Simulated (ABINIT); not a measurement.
**Ba2H3I (P-3m1): G0W0 with and without spin-orbit coupling**

Is the spin-orbit change of the gap of Ba2H3I (P-3m1) the same in DFT and in GW?

Program: ABINIT 10.8.3. Level of theory: PBEsol and many-body steps on it, plane waves. Results are calculated unless marked as measured.

This is a report of a sequence of runs, with most program output left out.

## 1. The starting structure

Symmetry: P-3m1, No. 164, trigonal system. The conventional cell has a = 4.536 Å, b = 4.536 Å, c = 8.120 Å, α = 90.00°, β = 90.00°, γ = 120.00°. Nearest to Ba lie 7 H at 2.64 to 3.02 Å and 3 I at 3.66 Å. H has 4 Ba at 2.64 to 2.67 Å nearest. Nearest to H lie 6 H at 2.87 Å and 6 Ba at 3.02 Å. I has 6 Ba at 3.66 Å nearest. Farther neighbours and most contacts between anions are not listed.

The cell and positions are those that the Materials Project relaxed with its own functionals (PBE, PBE+U or r2SCAN), kept fixed. Spin-orbit coupling is left out unless a step names it.

## 2. Empty states on the mesh, 3×3×1 mesh, 93 bands

This step: ABINIT 10.8.3; DFT, PBEsol, plane waves, norm-conserving pseudopotentials.

The sums over transitions need many empty states on a uniform mesh; this step solves for them.

Contents of run.abi:

```
acell 3*1.0 Angstrom
rprim 
  4.536403231722 0.000000000020 0.000000000000
  -2.268201615878 3.928640440471 0.000000000000
  0.000000000000 0.000000000000 8.119554120000
ntypat 3
znucl 56 1 53
natom 6
typat 1 1 2 2 2 3
xred 
  0.666666666667 0.333333333333 0.684719380000
  0.333333333333 0.666666666667 0.315280620000
  0.666666666667 0.333333333333 0.356100520000
  0.333333333333 0.666666666667 0.643899480000
  0.000000000000 0.000000000000 0.500000000000
  0.000000000000 0.000000000000 0.000000000000
pp_dirpath "pseudos"
pseudos "Ba.upf, H.upf, I.upf"
ecut 32
ngkpt 3 3 1
nshiftk 1
shiftk 0 0 0
kptopt 1
chksymbreak 0
iscf -2
irdden 1
istwfk *1
nband 93
nbdbuf 8
tolwfr 1e-09
nstep 60
prtvol 0
indata_prefix "in"
outdata_prefix "out"
tmpdata_prefix "tmp"
```

Started as:

```sh
OMP_NUM_THREADS=1 mpirun -n 4 abinit run.abi > log
```

Wall time 85 s (4 MPI ranks of Arm Neoverse N1, shared host); peak memory 0.36 GiB; 5.4 min of CPU time.

Numbers from this step:

* gap: 2.408 eV
* k of the valence top: 0, 0, 0
* k of the conduction bottom: 0.3333, 0.3333, 0
* least direct gap: 2.573 eV
* k points computed: 3
* lowest point of the top converged band, above the valence top: 29.12 eV

On this mesh the gap is 2.408 eV.

The density comes from a self-consistent run that is not shown.

## 3. Screening, 3×3×1 mesh, 85 bands, screening to 98 eV

The RPA dielectric matrix is built and inverted for each q.

This step: RPA screening on PBEsol, plane waves, norm-conserving pseudopotentials.

run.abi: that of step 2 with these lines changed.

```diff
@@ -24,10 +24,11 @@
 chksymbreak 0
-iscf -2
-irdden 1
 istwfk *1
-nband 93
-nbdbuf 8
-tolwfr 1e-09
-nstep 60
-prtvol 0
+occopt 1
+irdwfk 1
+optdriver 3
+nband 85
+ecuteps 3.6
+inclvkb 0
+awtr 1
+symchi 1
 indata_prefix "in"
```

The job ended after 18 s (4 MPI ranks; peak memory 0.56 GiB; 68 s of CPU time).

This step gave:

| Item | Value |
| --- | --- |
| ε∞ with local fields, on this mesh, along the program's q direction | 4.530 |
| the same without local fields | 5.141 |
| plasma frequency | 16.91 eV |
| plane waves in the screening matrix | 337 |

Local fields lower ε∞ by 12 %. On a Γ-centred mesh this coarse the value itself is usually too large, while a short band sum pulls it down.

## 4. Scalar-relativistic

The self-energy is evaluated for the states that the input lists, and the levels follow from it, in one-shot runs by the linearised quasiparticle equation.

This step: G0W0 on PBEsol, plane waves, norm-conserving pseudopotentials.

run.abi: that of step 3 with these lines changed.

```diff
@@ -27,8 +27,17 @@
 irdwfk 1
-optdriver 3
+optdriver 4
 nband 85
+gwcalctyp 0
+ecutsigx 32
+symsigma 1
+nkptgw 2
+kptgw 
+  0.0000000000 0.0000000000 0.0000000000
+  0.3333333333 0.3333333333 0.0000000000
+bdgw 
+  14 18
+  14 17
 ecuteps 3.6
-inclvkb 0
-awtr 1
-symchi 1
+irdscr 1
+ppmodel 1
 indata_prefix "in"
```

Run time: 14 s. Hardware: 4 MPI ranks; peak memory 0.7 GiB.

Numbers from this step:

```
G0W0 gap on the points computed              : 3.930 eV
starting gap on the mesh                     : 2.408 eV
k of the valence top                         : 0, 0, 0
k of the conduction bottom                   : 0.3333, 0.3333, 0
Z at the valence top                         : 0.775
Z at the conduction bottom                   : 0.816
least direct G0W0 gap on the computed points : 4.002 eV
```

The gap on the mesh goes from 2.41 eV to 3.93 eV, a correction of +1.52 eV.

## 5. Empty states on the mesh, 3×3×1 mesh, 186 bands

This step: DFT, PBEsol with spin-orbit coupling, plane waves, norm-conserving pseudopotentials.

run.abi: that of step 4 with these lines changed.

```diff
@@ -19,2 +19,3 @@
 ecut 32
+nspinor 2
 ngkpt 3 3 1
@@ -24,20 +25,10 @@
 chksymbreak 0
+iscf -2
+irdden 1
 istwfk *1
-occopt 1
-irdwfk 1
-optdriver 4
-nband 85
-gwcalctyp 0
-ecutsigx 32
-symsigma 1
-nkptgw 2
-kptgw 
-  0.0000000000 0.0000000000 0.0000000000
-  0.3333333333 0.3333333333 0.0000000000
-bdgw 
-  14 18
-  14 17
-ecuteps 3.6
-irdscr 1
-ppmodel 1
+nband 186
+nbdbuf 16
+tolwfr 1e-09
+nstep 60
+prtvol 0
 indata_prefix "in"
```

The job ended after 7.7 min (4 MPI ranks; peak memory 0.49 GiB).

This step gave:

* gap: 2.382 eV
* k of the valence top: 0, 0, 0
* k of the conduction bottom: 0.3333, 0.3333, 0
* least direct gap: 2.546 eV
* k points computed: 3
* lowest point of the top converged band, above the valence top: 29.10 eV

On this mesh the gap is 2.382 eV.

The density comes from a self-consistent run that is not shown, made with spin-orbit coupling and fully relativistic files.

## 6. Screening, 3×3×1 mesh, 170 bands, screening to 98 eV

This step: RPA screening on PBEsol with spin-orbit coupling, plane waves, norm-conserving pseudopotentials.

run.abi: that of step 5 with these lines changed.

```diff
@@ -25,10 +25,11 @@
 chksymbreak 0
-iscf -2
-irdden 1
 istwfk *1
-nband 186
-nbdbuf 16
-tolwfr 1e-09
-nstep 60
-prtvol 0
+occopt 1
+irdwfk 1
+optdriver 3
+nband 170
+ecuteps 3.6
+inclvkb 0
+awtr 1
+symchi 1
 indata_prefix "in"
```

The job ended after 85 s (4 MPI ranks; peak memory 1.3 GiB).

This step gave:

```yaml
eps_infinity_with_local_fields_on_this_mesh_along_the_program_s_q_direction: 4.578
the_same_without_local_fields: 5.192
plasma_frequency: 16.91 eV
plane_waves_in_the_screening_matrix: 337
```

## 7. With spin-orbit coupling

This step: G0W0 on PBEsol with spin-orbit coupling, plane waves, norm-conserving pseudopotentials.

run.abi: that of step 6 with these lines changed.

```diff
@@ -28,8 +28,17 @@
 irdwfk 1
-optdriver 3
+optdriver 4
 nband 170
+gwcalctyp 0
+ecutsigx 32
+symsigma 0
+nkptgw 2
+kptgw 
+  0.0000000000 0.0000000000 0.0000000000
+  0.3333333333 0.3333333333 0.0000000000
+bdgw 
+  27 34
+  27 34
 ecuteps 3.6
-inclvkb 0
-awtr 1
-symchi 1
+irdscr 1
+ppmodel 1
 indata_prefix "in"
```

It took 2.6 min on 4 MPI ranks; peak memory 1.4 GiB; 11 min of CPU time.

This step gave:

```yaml
g0w0_gap_on_the_points_computed: 3.892 eV
starting_gap_on_the_mesh: 2.382 eV
k_of_the_valence_top: 0, 0, 0
k_of_the_conduction_bottom: 0.3333, 0.3333, 0
z_at_the_valence_top: 0.774
z_at_the_conduction_bottom: 0.815
least_direct_g0w0_gap_on_the_computed_points: 3.979 eV
```

Against G0W0 in ABINIT (3×3×1 mesh, 85 bands, screening to 98 eV, Godby-Needs plasmon pole), the gap moves by −0.038 eV.

## 8. The runs together

Times are wall times on 4 MPI ranks of Arm Neoverse N1, shared host, good to a factor of about two. A run's time includes the screening step that it read.

```
                     run   mesh  bands  screening cutoff (eV)  DFT gap (eV)  gap on the mesh (eV)  direct (eV)  ε∞ used     time
     scalar-relativistic  3×3×1     85                     98         2.408                 3.930        4.002     4.53     32 s
with spin-orbit coupling  3×3×1    170                     98         2.382                 3.892        3.979     4.58  4.1 min
```

## 9. Outcome

```yaml
scalar_relativistic: 3.930 eV
with_spin_orbit_coupling: 3.892 eV
known_limits: not at the basis limit; screening head approximate; no spin-orbit coupling in some runs; coarse k mesh
```

With spin-orbit coupling: −0.038 eV against scalar-relativistic, −0.026 eV of it in the start. Bands and cutoff are finite, so the gap is not at the basis limit. The miss can reach some tenths of an eV and take either sign; the mesh is an error of its own. In the G0W0 runs levels were corrected at 2 k points alone, so a gap called «on the mesh» is the least over those, and an edge elsewhere would be missed. The 3×3×1 mesh is coarse for this cell, which bears on the long-range parts of exchange and screening. The long-wavelength limit of the screening leaves out the non-local commutator, which shifts ε∞.

[Paths, hosts, dates, memory and timing lines, banners, echoed tables and standing remarks are left out of the program output.]

[Logs are printed without paths, hosts, clocks, repeated set-up lines and the standing remarks that a program may print on its own settings, such as how far it seeks lower states.]

[Runs of the session that timed out or met a known fault of the program may be left out.]

[Hosts, paths, dates, database ids (printed as entryN), source tags and the programs' standing remarks are cut or masked in the printed files.]

[G0W0 gaps are taken among the corrected bands and points alone; a level outside them can change the order at an edge.]

[Where the unnamed code stands beside ABINIT at settings called matched, ABINIT's density can come from a denser mesh and the files from another edition; pairs whose starting gaps differed by over 0.03 eV were left out, so agreement reads better than it is.]
